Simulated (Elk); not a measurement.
# KI (Fm-3m): optical spectra by all-electron TDDFT kernels and BSE

Wanted: ε₂ and ε(0) of KI (Fm-3m) at five levels, with cost.

Main program and level: Elk 11.2.3 (patched build); PBE with a scissors shift, linear response and BSE, all-electron APW+lo.

## Step 1: Set-up

The structure is cubic, space group Fm-3m (No. 225). The conventional cell has a = 7.066 Å, b = 7.066 Å, c = 7.066 Å, α = 90.00°, β = 90.00°, γ = 90.00°. Nearest to K lie 6 I at 3.53 Å. I has 6 K at 3.53 Å nearest. Farther neighbours and most contacts between anions are not listed.

The cell and positions come from the Crystallography Open Database and are kept as given unless a step says otherwise. Spin-orbit coupling is left out unless a step names it.

## Step 2: Ground state

File elk.in:

```
tasks
  0

xctype
  20

rgkmax
  8.5

gmaxvr
  18.0

lmaxapw
  10

lmaxo
  8

nxlo
  2

lorbcnd
  .true.

autolinengy
  .true.

tshift
  .false.

ngridk
  6 6 6

swidth
  0.0005

maxscl
  80

sppath
  './'

avec
  0.0000000000 6.6759772099 6.6759772099
  6.6759772099 0.0000000000 6.6759772099
  6.6759772099 6.6759772099 -0.0000000000

atoms
  2
  'K.in'
  1
  0.0000000000 0.0000000000 0.0000000000
  'I.in'
  1
  0.5000000000 0.5000000000 0.5000000000
```

Run with:

```bash
> OMP_NUM_THREADS=4 elk > log
```

Numbers of over 12 decimals in the logs are rounded to 6 here.

The program printed:

```text
┌─────────────────────────┐
│ Elk code version 11.2.3 │
└─────────────────────────┘

All units are atomic (Hartree, Bohr, etc.)

┌─────────────────────────────────────────────────┐
│ Ground-state run starting from atomic densities │
└─────────────────────────────────────────────────┘

Lattice vectors :
   0.000000000       6.675977210       6.675977210
   6.675977210       0.000000000       6.675977210
   6.675977210       6.675977210      -0.000000000

Reciprocal lattice vectors :
 -0.4705816924      0.4705816924      0.4705816924
  0.4705816924     -0.4705816924      0.4705816924
  0.4705816924      0.4705816924     -0.4705816924

Unit cell volume      :    595.0788732
Brillouin zone volume :   0.4168358593

Muffin-tin inner radius fraction :   0.1000000000E-01

Nuclei treated as point charges

Species : 1 (K)
 parameters loaded from : K.in
 name : potassium
 nuclear charge    :   -19.00000000
 electronic charge :    19.00000000
 atomic mass :    71271.84090
 muffin-tin radius :    2.400000000
 number of radial points in muffin-tin :    993
 inner part over the whole radius :   0.9891652203E-02
 number on inner part of muffin-tin    :    697
 approximate nuclear radius :   0.6514746337E-04
 number of mesh points to nuclear radius :    319
 atomic positions (lattice), magnetic fields (Cartesian) :
  1 :   0.00000000  0.00000000  0.00000000    0.00000000  0.00000000  0.00000000

Species : 2 (I)
 parameters loaded from : I.in
 name : iodine
 nuclear charge    :   -53.00000000
 electronic charge :    53.00000000
 atomic mass :    231332.6972
 muffin-tin radius :    2.600000000
 number of radial points in muffin-tin :   1193
 inner part over the whole radius :   0.9964907323E-02
 number on inner part of muffin-tin    :    851
 approximate nuclear radius :   0.9002358621E-04
 number of mesh points to nuclear radius :    431
 atomic positions (lattice), magnetic fields (Cartesian) :
  1 :   0.50000000  0.50000000  0.50000000    0.00000000  0.00000000  0.00000000

Total number of atoms per unit cell :    2
Total muffin-tin volume :    131.5280124
 ratio of muffin-tin to unit cell volume :   0.2210261839

Spin treatment :
 spin-unpolarised

Number of Bravais lattice symmetries :   48
Number of crystal symmetries         :   48
Crystal has inversion symmetry
Real symmetric eigensolver will be used

k-point grid :      6     6     6
k-point offset :    0.000000000       0.000000000       0.000000000
k-point set is reduced with full crystal symmetry group
Total number of k-points :       16

Muffin-tin radius times maximum |G+k| :    8.500000000
 using average radius
Maximum |G+k| for APW functions       :    3.400000000
Maximum (1/2)|G+k|²                   :    5.780000000
Maximum |G| for potential and density :    18.00000000
Constant for pseudocharge density :   12
 order of it for each species :   19  19
[...]
sum of occupied eigenvalues :     -4697.2128630054
 electron kinetic            :      8152.2343655090
 core electron kinetic       :      7927.6128181753
 Coulomb                     :     -15658.791839689
 Coulomb potential           :     -12561.299599845
 nuclear-nuclear             :     -626.45266299799
 electron-nuclear            :     -17511.091489846
 Hartree                     :      2478.7523131551
 Madelung                    :     -9378.1420397664
 xc potential                :     -288.14762866903
 exchange                    :     -211.55736982558
 correlation                 :     -3.613796
 electron entropic           :    -0.10245114209163E-11
 total energy                :     -7721.7286396635

Difference between fixed linearisation and Fermi energies (dlefe) :  -0.2041146047

Density of states at Fermi energy :   0.1998986980E-06
 (states/Hartree/unit cell)

Estimated indirect band gap :   0.1511068327
 from k-point 1 to k-point 1
Estimated direct band gap   :   0.1511068327
 at k-point 1

Charges :
 core                        :    46.00000000
 valence                     :    26.00000000
 interstitial                :    3.420559709
 muffin-tins (core leakage)
  species : 1 (K)
   atom 1                    :    17.55365296     ( -0.1030901373E-06)
  species : 2 (I)
   atom 1                    :    51.02578733     (  0.2010888181E-03)
 total in muffin-tins        :    68.57944029
 total calculated charge     :    71.99979354
 total charge                :    72.00000000
 error                       :   0.2064552646E-03

[... loops left out ...]

┌──────────────────┐
│ Loop number : 15 │
└──────────────────┘

Energies :
 Fermi                       :     0.22237186642417E-01
 sum of occupied eigenvalues :     -4689.6051327107
 electron kinetic            :      8151.8461134028
 core electron kinetic       :      7926.9736763610
 Coulomb                     :     -15657.996919272
 Coulomb potential           :     -12560.967225061
 nuclear-nuclear             :     -626.45266299799
 electron-nuclear            :     -17509.551564736
 Hartree                     :      2478.0073084617
 Madelung                    :     -9377.5133067414
 xc potential                :     -280.48402105215
 exchange                    :     -211.54062574147
 correlation                 :     -3.614038
 electron entropic           :    -0.10248541408160E-11
 total energy                :     -7721.3054692247

Difference between fixed linearisation and Fermi energies (dlefe) :  -0.1308886034

Density of states at Fermi energy :   0.1998986116E-06
 (states/Hartree/unit cell)

Estimated indirect band gap :   0.1458755794
 from k-point 1 to k-point 1
Estimated direct band gap   :   0.1458755794
 at k-point 1

Charges :
 core                        :    46.00000000
 valence                     :    26.00000000
 interstitial                :    3.425923624
 muffin-tins (core leakage)
  species : 1 (K)
   atom 1                    :    17.58483785     ( -0.1019209304E-06)
  species : 2 (I)
   atom 1                    :    50.98923853     (  0.2009493521E-03)
 total in muffin-tins        :    68.57407638
 total calculated charge     :    71.99979303
 total charge                :    72.00000000
 error                       :   0.2069693654E-03

┌──────────────────────────────┐
│ Self-consistent loop stopped │
└──────────────────────────────┘

Warning : core states of species 2 leak from the muffin-tin :   0.2009493521E-03

Wrote STATE.OUT
```

It took 18 s on 4 threads of Arm Neoverse V1, shared host; peak memory 0.25 GiB; 48 s of CPU time.

Gap 3.97 eV, least direct gap 3.97 eV on this mesh.

## Step 3: TB09 potential

The TB09 potential is fitted to give wider gaps than a GGA at the cost of a density functional; the difference of the two least direct gaps sets the scissors shift.

elk.in: that of step 2 with these lines changed.

```diff
@@ -4,3 +4,3 @@
 xctype
-  20
+  100 208 12
 
@@ -18,9 +18,3 @@
 
-nxlo
-  2
-
 lorbcnd
-  .true.
-
-autolinengy
   .true.
@@ -37,3 +31,12 @@
 maxscl
-  80
+  35
+
+mixtype
+  3
+
+epspot
+  1.e-5
+
+epsengy
+  1.0
```

Run with:

```bash
> OMP_NUM_THREADS=4 elk > log
```

The program printed:

```text
┌─────────────────────────┐
│ Elk code version 11.2.3 │
└─────────────────────────┘

All units are atomic (Hartree, Bohr, etc.)

┌─────────────────────────────────────────────────┐
│ Ground-state run starting from atomic densities │
└─────────────────────────────────────────────────┘

Lattice vectors :
   0.000000000       6.675977210       6.675977210
   6.675977210       0.000000000       6.675977210
   6.675977210       6.675977210      -0.000000000

Reciprocal lattice vectors :
 -0.4705816924      0.4705816924      0.4705816924
[...]
muffin-tins (core leakage)
  species : 1 (K)
   atom 1                    :    17.64455484     ( -0.1118886068E-06)
  species : 2 (I)
   atom 1                    :    51.11413099     (  0.1927315460E-03)
 total in muffin-tins        :    68.75868583
 total calculated charge     :    71.99980090
 total charge                :    72.00000000
 error                       :   0.1990982707E-03

Tran-Blaha '09 constant c :    1.299383311

┌──────────────────────────────┐
│ Self-consistent loop stopped │
└──────────────────────────────┘

Warning : core states of species 2 leak from the muffin-tin :   0.1927315460E-03

Wrote STATE.OUT
[key lines of the parts left out:]
total energy                :     -7505.8276604715
```

Elapsed: 66 s, on 4 threads; peak memory 0.3 GiB.

Gap 5.88 eV, least direct gap 5.88 eV on this mesh. The potential's own target was not met, but the gap had settled. The shift taken is 1.908 eV.

## Step 4: Shifted mesh for spectra

Spectra converge faster on a mesh shifted off the symmetry points, so the states are solved again there.

elk.in: that of step 3 with these lines changed.

```diff
@@ -4,3 +4,3 @@
 xctype
-  100 208 12
+  20
 
@@ -18,3 +18,9 @@
 
+nxlo
+  2
+
 lorbcnd
+  .true.
+
+autolinengy
   .true.
@@ -25,3 +31,3 @@
 ngridk
-  6 6 6
+  4 4 4
 
@@ -31,12 +37,9 @@
 maxscl
-  35
+  80
 
-mixtype
-  3
+vkloff
+  0.05 0.15 0.25
 
-epspot
-  1.e-5
-
-epsengy
-  1.0
+nempty
+  10
```

Run with:

```bash
> OMP_NUM_THREADS=4 elk > log
```

The program printed:

```text
┌─────────────────────────┐
│ Elk code version 11.2.3 │
└─────────────────────────┘

All units are atomic (Hartree, Bohr, etc.)

┌─────────────────────────────────────────────────┐
│ Ground-state run starting from atomic densities │
└─────────────────────────────────────────────────┘

Lattice vectors :
   0.000000000       6.675977210       6.675977210
   6.675977210       0.000000000       6.675977210
   6.675977210       6.675977210      -0.000000000

Reciprocal lattice vectors :
 -0.4705816924      0.4705816924      0.4705816924
[...]
interstitial                :    3.425751536
 muffin-tins (core leakage)
  species : 1 (K)
   atom 1                    :    17.58484070     ( -0.1019200457E-06)
  species : 2 (I)
   atom 1                    :    50.98940776     (  0.2009524225E-03)
 total in muffin-tins        :    68.57424846
 total calculated charge     :    71.99979541
 total charge                :    72.00000000
 error                       :   0.2045878902E-03

┌──────────────────────────────┐
│ Self-consistent loop stopped │
└──────────────────────────────┘

Warning : core states of species 2 leak from the muffin-tin :   0.2009524225E-03

Wrote STATE.OUT
[key lines of the parts left out:]
total energy                :     -7721.3054587445
```

The job ended after 44 s (4 threads; peak memory 0.27 GiB).

Gap 4.06 eV, least direct gap 4.06 eV on this mesh.

## Step 5: Independent particles

The simplest spectrum: a sum over transitions, no local fields.

elk.in: that of step 4 with these lines changed.

```diff
@@ -1,3 +1,4 @@
 tasks
-  0
+  120
+  121
 
@@ -33,8 +34,2 @@
 
-swidth
-  0.0005
-
-maxscl
-  80
-
 vkloff
@@ -44,2 +39,20 @@
   10
+
+swidth
+  0.00551
+
+scissor
+  0.07013
+
+gmaxrf
+  2.5
+
+wplot
+  297 100 0
+  0.0 0.5467
+
+optcomp
+  1 1
+  2 2
+  3 3
```

Run with:

```bash
> OMP_NUM_THREADS=4 elk > log
```

The program printed:

```text
┌─────────────────────────────────┐
│ Elk code version 11.2.3 started │
└─────────────────────────────────┘

Info(readinput): the functional depends on the density's gradient
 muffin-tin radial points multiplied by    2.00000
 (not where nrmtscf is given)

┌────────────────────┐
│ Current task : 120 │
└────────────────────┘

Info(genpmat): 1 of 64 k-points
Info(genpmat): 4 of 64 k-points
[... further progress lines ...]

Info(writepmat):
 momentum matrix elements written to file PMAT.OUT

┌────────────────────┐
│ Current task : 121 │
└────────────────────┘
Info(dielectric): 1 of 64 k-points
Info(dielectric): 2 of 64 k-points
[... further progress lines ...]

Info(dielectric):
 dielectric tensor written to EPSILON_ij.OUT
 optical conductivity written to SIGMA_ij.OUT
 for components
  i = 1, j = 1
  i = 2, j = 2
  i = 3, j = 3

┌──────────────────┐
│ Elk code stopped │
└──────────────────┘
```

Wall time 2.5 s (4 threads); peak memory 0.19 GiB.

ε(0) = 2.76, tallest peak 5.68 at 9.62 eV.

## Step 6: RPA with local fields

Local fields come in through the Hartree kernel.

elk.in: that of step 5 with these lines changed.

```diff
@@ -1,4 +1,3 @@
 tasks
-  120
-  121
+  320
 
@@ -47,3 +46,3 @@
 gmaxrf
-  2.5
+  1.5
 
@@ -57,2 +56,5 @@
   3 3
+
+fxctype
+  1
```

Run with:

```bash
> OMP_NUM_THREADS=4 elk > log
```

The program printed:

```text
┌─────────────────────────────────┐
│ Elk code version 11.2.3 started │
└─────────────────────────────────┘

Info(readinput): the functional depends on the density's gradient
 muffin-tin radial points multiplied by    2.00000
 (not where nrmtscf is given)

┌────────────────────┐
│ Current task : 320 │
└────────────────────┘
Info(tddftlr): 1 of 64 k-points
Info(tddftlr): 2 of 64 k-points
[... further progress lines ...]

Info(tddftlr):
 Dielectric tensor written to EPSILON_TDDFT_ij.OUT
 Inverse written to EPSINV_TDDFT_ij.OUT
 Macroscopic part written to EPSM_TDDFT_ij.OUT
 for components
  i = 1, j = 1
  i = 2, j = 2
  i = 3, j = 3

 Faraday angle parameters Δδ and Δβ written to FARADAY.OUT
 MOKE Kerr angle written to KERR_TDDFT.OUT
 Magnetic linear dichroism (MLD) spectrum written to MLD.OUT

 Note that the q-vector is zero and therefore the head of the
 tensor is a 3 × 3 matrix and the wings are 3 × ngrf matrices

┌──────────────────┐
│ Elk code stopped │
└──────────────────┘
```

It took 9.1 s on 4 threads; peak memory 0.21 GiB; 34 s of CPU time.

ε(0) = 2.37, tallest peak 3.60 at 8.11 eV.

## Step 7: Bootstrap kernel

The bootstrap kernel is long-ranged and tied to the screening, and can bind an exciton.

elk.in: that of step 6 with these lines changed.

```diff
@@ -58,3 +58,3 @@
 fxctype
-  1
+  210
```

Run with:

```bash
> OMP_NUM_THREADS=4 elk > log
```

The program printed:

```text
┌─────────────────────────────────┐
│ Elk code version 11.2.3 started │
└─────────────────────────────────┘

Info(readinput): the functional depends on the density's gradient
 muffin-tin radial points multiplied by    2.00000
 (not where nrmtscf is given)

┌────────────────────┐
│ Current task : 320 │
└────────────────────┘
Info(tddftlr): 1 of 64 k-points
Info(tddftlr): 2 of 64 k-points
[... further progress lines ...]
Info(tddftlr): done 10 bootstrap iterations
 head of matrix v⁻¹⸍² f_xc v⁻¹⸍² :   0.2587668305
  multiplied by -4π gives α :   -3.251759894

Info(tddftlr):
 Dielectric tensor written to EPSILON_TDDFT_ij.OUT
 Inverse written to EPSINV_TDDFT_ij.OUT
 Macroscopic part written to EPSM_TDDFT_ij.OUT
 for components
  i = 1, j = 1
  i = 2, j = 2
  i = 3, j = 3

 Faraday angle parameters Δδ and Δβ written to FARADAY.OUT
 MOKE Kerr angle written to KERR_TDDFT.OUT
 Magnetic linear dichroism (MLD) spectrum written to MLD.OUT

 Note that the q-vector is zero and therefore the head of the
 tensor is a 3 × 3 matrix and the wings are 3 × ngrf matrices

┌──────────────────┐
│ Elk code stopped │
└──────────────────┘
```

It took 9.1 s on 4 threads; peak memory 0.21 GiB; 33 s of CPU time.

ε(0) = 2.76, tallest peak 6.35 at 7.01 eV.

## Step 8: Adiabatic LDA kernel

A local kernel lacks the 1/q² term that binds excitons in a solid.

elk.in: that of step 7 with these lines changed.

```diff
@@ -58,3 +58,3 @@
 fxctype
-  210
+  3
```

Run with:

```bash
> OMP_NUM_THREADS=4 elk > log
```

The program printed:

```text
┌─────────────────────────────────┐
│ Elk code version 11.2.3 started │
└─────────────────────────────────┘

Info(readinput): the functional depends on the density's gradient
 muffin-tin radial points multiplied by    2.00000
 (not where nrmtscf is given)

┌────────────────────┐
│ Current task : 320 │
└────────────────────┘
Info(tddftlr): 1 of 64 k-points
Info(tddftlr): 2 of 64 k-points
[... further progress lines ...]

Info(tddftlr):
 Dielectric tensor written to EPSILON_TDDFT_ij.OUT
 Inverse written to EPSINV_TDDFT_ij.OUT
 Macroscopic part written to EPSM_TDDFT_ij.OUT
 for components
  i = 1, j = 1
  i = 2, j = 2
  i = 3, j = 3

 Faraday angle parameters Δδ and Δβ written to FARADAY.OUT
 MOKE Kerr angle written to KERR_TDDFT.OUT
 Magnetic linear dichroism (MLD) spectrum written to MLD.OUT

 Note that the q-vector is zero and therefore the head of the
 tensor is a 3 × 3 matrix and the wings are 3 × ngrf matrices

┌──────────────────┐
│ Elk code stopped │
└──────────────────┘
```

It took 12 s on 4 threads; peak memory 0.22 GiB; 36 s of CPU time.

ε(0) = 2.46, tallest peak 3.85 at 7.81 eV.

## Step 9: Inverse dielectric matrix

The static inverse dielectric matrix screens the electron-hole attraction in the next steps.

elk.in: that of step 8 with these lines changed.

```diff
@@ -1,3 +1,3 @@
 tasks
-  320
+  180
 
@@ -46,3 +46,3 @@
 gmaxrf
-  1.5
+  2.5
 
@@ -56,5 +56,2 @@
   3 3
-
-fxctype
-  3
```

Run with:

```bash
> OMP_NUM_THREADS=4 elk > log
```

The program printed:

```text
┌─────────────────────────────────┐
│ Elk code version 11.2.3 started │
└─────────────────────────────────┘

Info(readinput): the functional depends on the density's gradient
 muffin-tin radial points multiplied by    2.00000
 (not where nrmtscf is given)

┌────────────────────┐
│ Current task : 180 │
└────────────────────┘

Info(epsinv): 1 of 8 q-points
Info(epsinv): 2 of 8 q-points
[... further progress lines ...]

Info(writeepsinv):
 inverse RPA dielectric function, ϵ⁻¹(G,G',q,w), written to EPSINV.OUT

┌──────────────────┐
│ Elk code stopped │
└──────────────────┘
```

It took 2.4 min on 4 threads; peak memory 0.21 GiB; 9.4 min of CPU time.

## Step 10: BSE

Light makes an electron and a hole together. The Bethe-Salpeter equation adds their screened attraction and their exchange, in a window of bands around the gap.

elk.in: that of step 9 with these lines changed.

```diff
@@ -1,3 +1,5 @@
 tasks
-  180
+  185
+  186
+  187
 
@@ -57,2 +59,8 @@
 
+nvbse
+  3
+
+ncbse
+  3
+
 sppath
```

Run with:

```bash
> OMP_NUM_THREADS=4 elk > log
```

The program printed:

```text
┌─────────────────────────────────┐
│ Elk code version 11.2.3 started │
└─────────────────────────────────┘

Info(readinput): the functional depends on the density's gradient
 muffin-tin radial points multiplied by    2.00000
 (not where nrmtscf is given)

┌────────────────────┐
│ Current task : 185 │
└────────────────────┘

Info(writehmlbse): setting up BSE Hamiltonian matrix
Info(hmlxbse): 1 of 64 k-points
Info(hmlxbse): 2 of 64 k-points
[... further progress lines ...]

Info(writehmlbse): BSE Hamiltonian matrix written to HMLBSE.OUT

┌────────────────────┐
│ Current task : 186 │
└────────────────────┘
Info(writeevbse): diagonalising the BSE Hamiltonian matrix

Info(writeevbse):
 BSE eigenvectors and eigenvalues written to EVBSE.OUT
 BSE eigenvalues written to EIGVAL_BSE.OUT

┌────────────────────┐
│ Current task : 187 │
└────────────────────┘

Info(dielectric_bse):
 dielectric tensor written to EPSILON_BSE_ij.OUT
 for components
  i = 1, j = 1
  i = 2, j = 2
  i = 3, j = 3

┌──────────────────┐
│ Elk code stopped │
└──────────────────┘
```

Wall time 76 s (4 threads); peak memory 0.23 GiB; 5.3 min of CPU time.

ε(0) = 2.40, tallest peak 7.02 at 5.76 eV; lowest state 4.969 eV.

The ε₂, BSE has structure finer than the step of the table below, so its rows give means over 0.5 eV, whole bins alone (the curve runs from 0 to 14.8 eV). Peaks (eV: height): 5.01: 4.78, 5.76: 7.02, 6.16: 5.26, 7.71: 3.04.

Broadening 0.15 eV; scissors 1.91 eV from TB09; shifted mesh; transition window only; mean of xx, yy and zz. Limits: finite bands, cutoff and mesh; exciton not shown settled in the k mesh. Table of ε₂, BSE by photon energy; means over each step:

| photon energy (eV) | ε₂, BSE |
| --- | --- |
| 0.5 | 0.00561 |
| 1.0 | 0.0117 |
| 1.5 | 0.0190 |
| 2.0 | 0.0285 |
| 2.5 | 0.0421 |
| 3.0 | 0.0637 |
| 3.5 | 0.104 |
| 4.0 | 0.201 |
| 4.5 | 0.683 |
| 5.0 | 3.23 |
| 5.5 | 3.36 |
| 6.0 | 4.84 |
| 6.5 | 2.78 |
| 7.0 | 2.59 |
| 7.5 | 2.37 |
| 8.0 | 2.54 |
| 8.5 | 2.61 |
| 9.0 | 1.39 |
| 9.5 | 0.666 |
| 10.0 | 0.202 |
| 10.5 | 0.0885 |
| 11.0 | 0.0543 |
| 11.5 | 0.0384 |
| 12.0 | 0.0290 |
| 12.5 | 0.0228 |
| 13.0 | 0.0184 |
| 13.5 | 0.0152 |
| 14.0 | 0.0128 |
| 14.5 | 0.0109 |

(Continued in part 2 of 2.)

[Paths, hosts, dates, memory and timing lines, banners, echoed tables and standing remarks are left out of the program output.]

[Logs are printed without paths, hosts, clocks, repeated set-up lines and the standing remarks that a program may print on its own settings, such as how far it seeks lower states.]

[Runs of the session that timed out or met a known fault of the program may be left out.]

[Hosts, paths, dates, database ids (printed as entryN), source tags and the programs' standing remarks are cut or masked in the printed files.]
